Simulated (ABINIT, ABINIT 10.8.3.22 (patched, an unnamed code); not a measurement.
## KF (Carobbiite): G0W0 on several meshes in ABINIT

How does the mesh move the gap of KF (Carobbiite)?

Main program and level: ABINIT 10.8.3.22 (patched build); LDA and many-body steps on it, plane waves.

### Step 1. Starting point

The structure is cubic, space group Fm-3m (No. 225). The conventional cell has a = 5.344 Å, b = 5.344 Å, c = 5.344 Å, α = 90.00°, β = 90.00°, γ = 90.00°. Nearest to K lie 6 F at 2.67 Å. Nearest to F lie 6 K at 2.67 Å. Farther neighbours and most contacts between anions are not listed.

The cell and positions come from the Crystallography Open Database and are kept as given unless a step says otherwise.

### Step 2. Empty states on the mesh, 4×4×4 mesh, 102 bands

This step: ABINIT 10.8.3.22 (patched build); DFT, LDA, plane waves, norm-conserving pseudopotentials.

The sums over transitions need many empty states on a uniform mesh; this step solves for them.

run.abi reads:

```
acell 3*1.0 Angstrom
rprim 
  -0.000000000000 2.671850000000 2.671850000000
  2.671850000000 -0.000000000000 2.671850000000
  2.671850000000 2.671850000000 0.000000000000
ntypat 2
znucl 19 9
natom 2
typat 1 2
xred 
  0.000000000000 0.000000000000 0.000000000000
  0.500000000000 0.500000000000 0.500000000000
pp_dirpath "pseudos"
pseudos "K.upf, F.upf"
ecut 36
ngkpt 4 4 4
nshiftk 1
shiftk 0 0 0
kptopt 1
chksymbreak 0
iscf -2
irdden 1
istwfk *1
nband 102
nbdbuf 8
tolwfr 1e-09
nstep 60
prtvol 0
indata_prefix "in"
outdata_prefix "out"
tmpdata_prefix "tmp"
```

Launch:

```
$ abinit run.abi > log
```

Numbers of over 12 decimals in the logs are rounded to 6 here.

What it wrote:

```text
.Version 10.8.3.22 of ABINIT. v10.8.2 released Aug 2026.

 Symmetries : space group Fm -3 m (#225); Bravais cF (face-center cubic)
[... echo of the input left out ...]
== DATASET  1 ==================================================================
-   mpi_nproc: 1, omp_nthreads: -1 (-1 if OMP is not activated)

--- !DatasetInfo
iteration_state: {dtset: 1, }
dimensions: {natom: 2, nkpt: 8, mband: 102, nsppol: 1, nspinor: 1, nspden: 1, mpw: 2685, }
cutoff_energies: {ecut:  36.0, pawecutdg:  -1.0, }
[...]
3.36694    3.40322    3.40322    3.40322    3.46240    3.46240    3.51763    3.51763
   3.51763    3.53051    3.53051    3.53051    3.60214    3.60214    3.60215    3.60655
   3.60655    3.60672    3.61427    3.61427    3.61451    3.61670
 prteigrs : prtvol=0 or 1, do not print more k-points.

== END DATASET(S) ==============================================================
================================================================================

 -outvars: echo values of variables after computation  --------
            nband         102
             nkpt           8
          spgroup         225
 [... the other variables as echoed above ...]

 Calculation completed.
```

The job ended after 53 s (1 MPI rank of Arm Neoverse V1, shared host; peak memory 0.09 GiB).

This step gave:

```yaml
gap: 5.822 eV
k_of_the_valence_top: 0, 0, 0
k_of_the_conduction_bottom: 0, 0, 0
least_direct_gap: 5.822 eV
k_points_computed: 8
lowest_point_of_the_top_converged_band_above_the_valence_top: 93.5193 eV
```

On this mesh the gap is 5.822 eV.

The density comes from a self-consistent run that is not shown.

### Step 3. Screening, 4×4×4 mesh, 43 bands, screening to 114.3 eV

The RPA dielectric matrix is built and inverted for each q.

This step: RPA screening on LDA, plane waves, norm-conserving pseudopotentials.

run.abi, as its differences from that of step 2:

```diff
@@ -20,10 +20,11 @@
 chksymbreak 0
-iscf -2
-irdden 1
 istwfk *1
-nband 102
-nbdbuf 8
-tolwfr 1e-09
-nstep 60
-prtvol 0
+occopt 1
+irdwfk 1
+optdriver 3
+nband 43
+ecuteps 4.2
+inclvkb 2
+awtr 1
+symchi 1
 indata_prefix "in"
```

Launch:

```
$ abinit run.abi > log
```

What it wrote:

```text
.Version 10.8.3.22 of ABINIT. v10.8.2 released Aug 2026.

 Symmetries : space group Fm -3 m (#225); Bravais cF (face-center cubic)
[... echo of the input left out ...]
== DATASET  1 ==================================================================
-   mpi_nproc: 1, omp_nthreads: -1 (-1 if OMP is not activated)

--- !DatasetInfo
iteration_state: {dtset: 1, }
dimensions: {natom: 2, nkpt: 8, mband: 43, nsppol: 1, nspinor: 1, nspden: 1, mpw: 2685, }
cutoff_energies: {ecut:  36.0, pawecutdg:  -1.0, }
electrons: {nelect:   1.60000000E+01, charge:   0.00000000E+00, occopt:   1.00000000E+00, tsmear:   1.00000000E-02, }

 SCREENING: Calculation of the susceptibility and dielectric matrices

 Based on a program developped by R.W. Godby, V. Olevano, G. Onida, and L. Reining.
 Incorporated in ABINIT by V. Olevano, G.-M. Rignanese, and M. Torrent.
.Using double precision arithmetic ; gwpc =  8

[... cell and pseudopotentials left out ...]
--------------------------------------------------------------------------------

 ==== K-mesh for the wavefunctions ====
 Number of points in the irreducible wedge :     8
[... list of points left out ...]
 Together with 48 symmetry operations and time-reversal symmetry
 yields    64 points in the full Brillouin Zone.

 ==== Q-mesh for the screening function ====
 Number of points in the irreducible wedge :     8
[... list of points left out ...]
 Together with 48 symmetry operations and time-reversal symmetry
 yields    64 points in the full Brillouin Zone.

 setmesh: FFT mesh size selected  =    25x   25x   25
          total number of points  =        15625

 vcoul_init : cutoff-mode = AUXILIARY_FUNCTION
 q-points for optical limit:   1
     1)      0.000010    0.000020    0.000030

- screening: taking advantage of time-reversal symmetry
- Maximum band index for partially occupied states nbvw = 8
- Remaining bands to be divided among processors   nbcw = 35
- Number of bands treated by each node ~35

 Number of electrons calculated from density =   16.0000; Expected =   16.0000
 average of density, n =  0.062152
 r_s =    1.5661
 omega_plasma =   24.0483 [eV]

 calculating chi0 at frequencies [eV] :
  1    0.000000E+00    0.000000E+00
  2    0.000000E+00    2.404829E+01

--------------------------------------------------------------------------------
  q-point number  1        q = ( 0.000000, 0.000000, 0.000000) [r.l.u.]
--------------------------------------------------------------------------------
[... chi0 elements left out ...]
 For q-point:  0.000010 0.000020 0.000030
  dielectric constant =   1.9501
  dielectric constant without local fields =   2.1521

  Average fulfillment of the sum rule on Im[epsilon] for q-point    1 :     42.91  [%]
[... wings left out ...]
  q-point number  2        q = ( 0.250000, 0.000000, 0.000000) [r.l.u.]
--------------------------------------------------------------------------------
[... chi0 elements left out ...]
  Average fulfillment of the sum rule on Im[epsilon] for q-point    2 :     58.73  [%]

 [... 6 further q-points ...]
```

It took 14 s on 1 MPI rank; peak memory 0.16 GiB.

Numbers from this step:

| Property | Result |
| --- | --- |
| ε∞ with local fields, on this mesh, along the program's q direction | 1.950 |
| the same without local fields | 2.152 |
| plasma frequency | 24.05 eV |
| plane waves in the screening matrix | 113 |

Local fields lower ε∞ by 9 %. On a Γ-centred mesh this coarse the value itself is usually too large, while a short band sum pulls it down.

### Step 4. 4×4×4

The self-energy is evaluated for the states that the input lists, and the levels follow from it, in one-shot runs by the linearised quasiparticle equation.

This step: G0W0 on LDA, plane waves, norm-conserving pseudopotentials.

run.abi, as its differences from that of step 3:

```diff
@@ -23,8 +23,15 @@
 irdwfk 1
-optdriver 3
+optdriver 4
 nband 43
+gwcalctyp 0
+ecutsigx 36
+symsigma 1
+nkptgw 1
+kptgw 
+  0.0000000000 0.0000000000 0.0000000000
+bdgw 
+  6 12
 ecuteps 4.2
-inclvkb 2
-awtr 1
-symchi 1
+irdscr 1
+ppmodel 1
 indata_prefix "in"
```

Launch:

```
$ abinit run.abi > log
```

What it wrote:

```text
.Version 10.8.3.22 of ABINIT. v10.8.2 released Aug 2026.

 Symmetries : space group Fm -3 m (#225); Bravais cF (face-center cubic)
[... echo of the input left out ...]
== DATASET  1 ==================================================================
-   mpi_nproc: 1, omp_nthreads: -1 (-1 if OMP is not activated)

--- !DatasetInfo
iteration_state: {dtset: 1, }
dimensions: {natom: 2, nkpt: 8, mband: 43, nsppol: 1, nspinor: 1, nspden: 1, mpw: 2685, }
cutoff_energies: {ecut:  36.0, pawecutdg:  -1.0, }
electrons: {nelect:   1.60000000E+01, charge:   0.00000000E+00, occopt:   1.00000000E+00, tsmear:   1.00000000E-02, }

 SIGMA: Calculation of the GW corrections

 Based on a program developped by R.W. Godby, V. Olevano, G. Onida, and L. Reining.
 Incorporated in ABINIT by V. Olevano, G.-M. Rignanese, and M. Torrent.
.Using double precision arithmetic ; gwpc =  8

[... cell and pseudopotentials left out ...]
--------------------------------------------------------------------------------

 ==== K-mesh for the wavefunctions ====
 Number of points in the irreducible wedge :     8
[... list of points left out ...]
 Together with 48 symmetry operations and time-reversal symmetry
 yields    64 points in the full Brillouin Zone.

 ==== Q-mesh for screening function ====
 Number of points in the irreducible wedge :     8
[... list of points left out ...]
 Together with 48 symmetry operations and time-reversal symmetry
 yields    64 points in the full Brillouin Zone.

 vcoul_init : cutoff-mode = AUXILIARY_FUNCTION
 q-points for optical limit:   1
     1)      0.000010    0.000020    0.000030
 setmesh: FFT mesh size selected  =    40x   40x   40
          total number of points  =        64000

 Number of electrons calculated from density =   16.0000; Expected =   16.0000
 average of density, n =  0.062152
 r_s =    1.5661
 omega_plasma =   24.0483 [eV]

 === KS Band Gaps ===
  >>>> For spin  1
   Minimum direct gap =   5.8215 [eV], located at k-point      :   0.0000  0.0000  0.0000
   Fundamental gap    =   5.8215 [eV], Top of valence bands at :   0.0000  0.0000  0.0000
                                       Bottom of conduction at :   0.0000  0.0000  0.0000
 SIGMA fundamental parameters:
 PLASMON POLE MODEL  1
 number of plane-waves for SigmaX                 2685
 number of plane-waves for SigmaC and W            113
 number of plane-waves for wavefunctions          2685
 number of bands                                    43
 number of independent spin polarizations            1
 number of spinorial components                      1
 number of k-points in IBZ                           8
 number of q-points in IBZ                           8
 number of symmetry operations                      48
 number of k-points in BZ                           64
 number of q-points in BZ                           64
 number of frequencies for dSigma/dE                 9
 frequency step for dSigma/dE [eV]                0.25
 number of omega for Sigma on real axis              0
 max omega for Sigma on real axis  [eV]           0.00
 zcut for avoiding poles [eV]                     0.10

 EPSILON^-1 parameters (SCR file):
 dimension of the eps^-1 matrix on file            113
 dimension of the eps^-1 matrix used               113
 number of plane-waves for wavefunctions          2685
 number of bands                                    43
 number of q-points in IBZ                           8
 number of frequencies                               2
 number of real frequencies                          1
 number of imag frequencies                          1

 matrix elements of self-energy operator (all in [eV])

 Perturbative Calculation

--- !SelfEnergy_ee
iteration_state: {dtset: 1, }
kpoint     : [   0.000,    0.000,    0.000, ]
spin       : 1
KS_gap     :    5.821
QP_gap     :    9.829
Delta_QP_KS:    4.007
data: !SigmaeeData |
     Band     E0 <VxcDFT>   SigX SigC(E0)      Z dSigC/dE  Sig(E)    E-E0       E
        6  -0.305 -21.597 -29.368   5.038   0.808  -0.237 -23.806  -2.209  -2.515
        7  -0.305 -21.597 -29.368   5.038   0.808  -0.237 -23.806  -2.209  -2.515
        8  -0.305 -21.597 -29.368   5.038   0.808  -0.237 -23.806  -2.209  -2.515
        9   5.516  -8.806  -4.130  -2.670   0.896  -0.116  -7.008   1.798   7.314
       10  10.239 -11.047  -4.836  -2.726   0.890  -0.123  -7.945   3.102  13.340
       11  10.239 -11.047  -4.836  -2.726   0.890  -0.123  -7.945   3.102  13.340
       12  10.239 -11.047  -4.836  -2.726   0.890  -0.123  -7.945   3.102  13.340

== END DATASET(S) ==============================================================
================================================================================

 -outvars: echo values of variables after computation  --------
           etotal      0.0000000000E+00
            nband          43
             nkpt           8
          spgroup         225
 [... the other variables as echoed above ...]

 Calculation completed.
```

The job ended after 4.2 s (1 MPI rank; peak memory 0.18 GiB).

Numbers from this step:

```
G0W0 gap on the points computed              : 9.829 eV
starting gap on the mesh                     : 5.822 eV
k of the valence top                         : 0, 0, 0
k of the conduction bottom                   : 0, 0, 0
Z at the valence top                         : 0.808
Z at the conduction bottom                   : 0.896
least direct G0W0 gap on the computed points : 9.829 eV
```

The gap on the mesh goes from 5.82 eV to 9.83 eV, a correction of +4.01 eV.

### Step 5. Empty states on the mesh, 6×6×6 mesh, 47 bands

This step: DFT, LDA, plane waves, norm-conserving pseudopotentials.

run.abi, as its differences from that of step 4:

```diff
@@ -15,3 +15,3 @@
 ecut 36
-ngkpt 4 4 4
+ngkpt 6 6 6
 nshiftk 1
@@ -20,18 +20,10 @@
 chksymbreak 0
+iscf -2
+irdden 1
 istwfk *1
-occopt 1
-irdwfk 1
-optdriver 4
-nband 43
-gwcalctyp 0
-ecutsigx 36
-symsigma 1
-nkptgw 1
-kptgw 
-  0.0000000000 0.0000000000 0.0000000000
-bdgw 
-  6 12
-ecuteps 4.2
-irdscr 1
-ppmodel 1
+nband 47
+nbdbuf 4
+tolwfr 1e-09
+nstep 60
+prtvol 0
 indata_prefix "in"
```

Launch:

```
$ abinit run.abi > log
```

What it wrote:

```text
.Version 10.8.3.22 of ABINIT. v10.8.2 released Aug 2026.

 Symmetries : space group Fm -3 m (#225); Bravais cF (face-center cubic)
[... echo of the input left out ...]
== DATASET  1 ==================================================================
-   mpi_nproc: 1, omp_nthreads: -1 (-1 if OMP is not activated)

--- !DatasetInfo
iteration_state: {dtset: 1, }
dimensions: {natom: 2, nkpt: 16, mband: 47, nsppol: 1, nspinor: 1, nspden: 1, mpw: 2685, }
cutoff_energies: {ecut:  36.0, pawecutdg:  -1.0, }
[...]
1.03271    1.03271    1.17830    1.38092    1.38092    1.38092    1.45888    1.50464
   1.50464    1.59650    1.59650    1.59650    1.87373    1.87373    1.87373    1.90111
   1.90920    1.90920    1.90920    1.96003    1.96003    1.96003    2.00955
 prteigrs : prtvol=0 or 1, do not print more k-points.

== END DATASET(S) ==============================================================
================================================================================

 -outvars: echo values of variables after computation  --------
            nband          47
             nkpt          16
          spgroup         225
 [... the other variables as echoed above ...]

 Calculation completed.
```

Elapsed: 34 s, on 1 MPI rank; peak memory 0.09 GiB.

Numbers from this step:

```
gap                                                           : 5.822 eV
k of the valence top                                          : 0, 0, 0
k of the conduction bottom                                    : 0, 0, 0
least direct gap                                              : 5.822 eV
k points computed                                             : 16
lowest point of the top converged band, above the valence top : 49.54 eV
```

On this mesh the gap is 5.822 eV.

(Part 1 of 2 ends here.)

[Paths, hosts, dates, memory and timing lines, banners, echoed tables and standing remarks are left out of the program output.]

[Logs are printed without paths, hosts, clocks, repeated set-up lines and the standing remarks that a program may print on its own settings, such as how far it seeks lower states.]

[Runs of the session that timed out or met a known fault of the program may be left out.]

[Hosts, paths, dates, database ids (printed as entryN), source tags and the programs' standing remarks are cut or masked in the printed files.]

[G0W0 gaps are taken among the corrected bands and points alone; a level outside them can change the order at an edge.]

[Where the unnamed code stands beside ABINIT at settings called matched, ABINIT's density can come from a denser mesh and the files from another edition; pairs whose starting gaps differed by over 0.03 eV were left out, so agreement reads better than it is.]
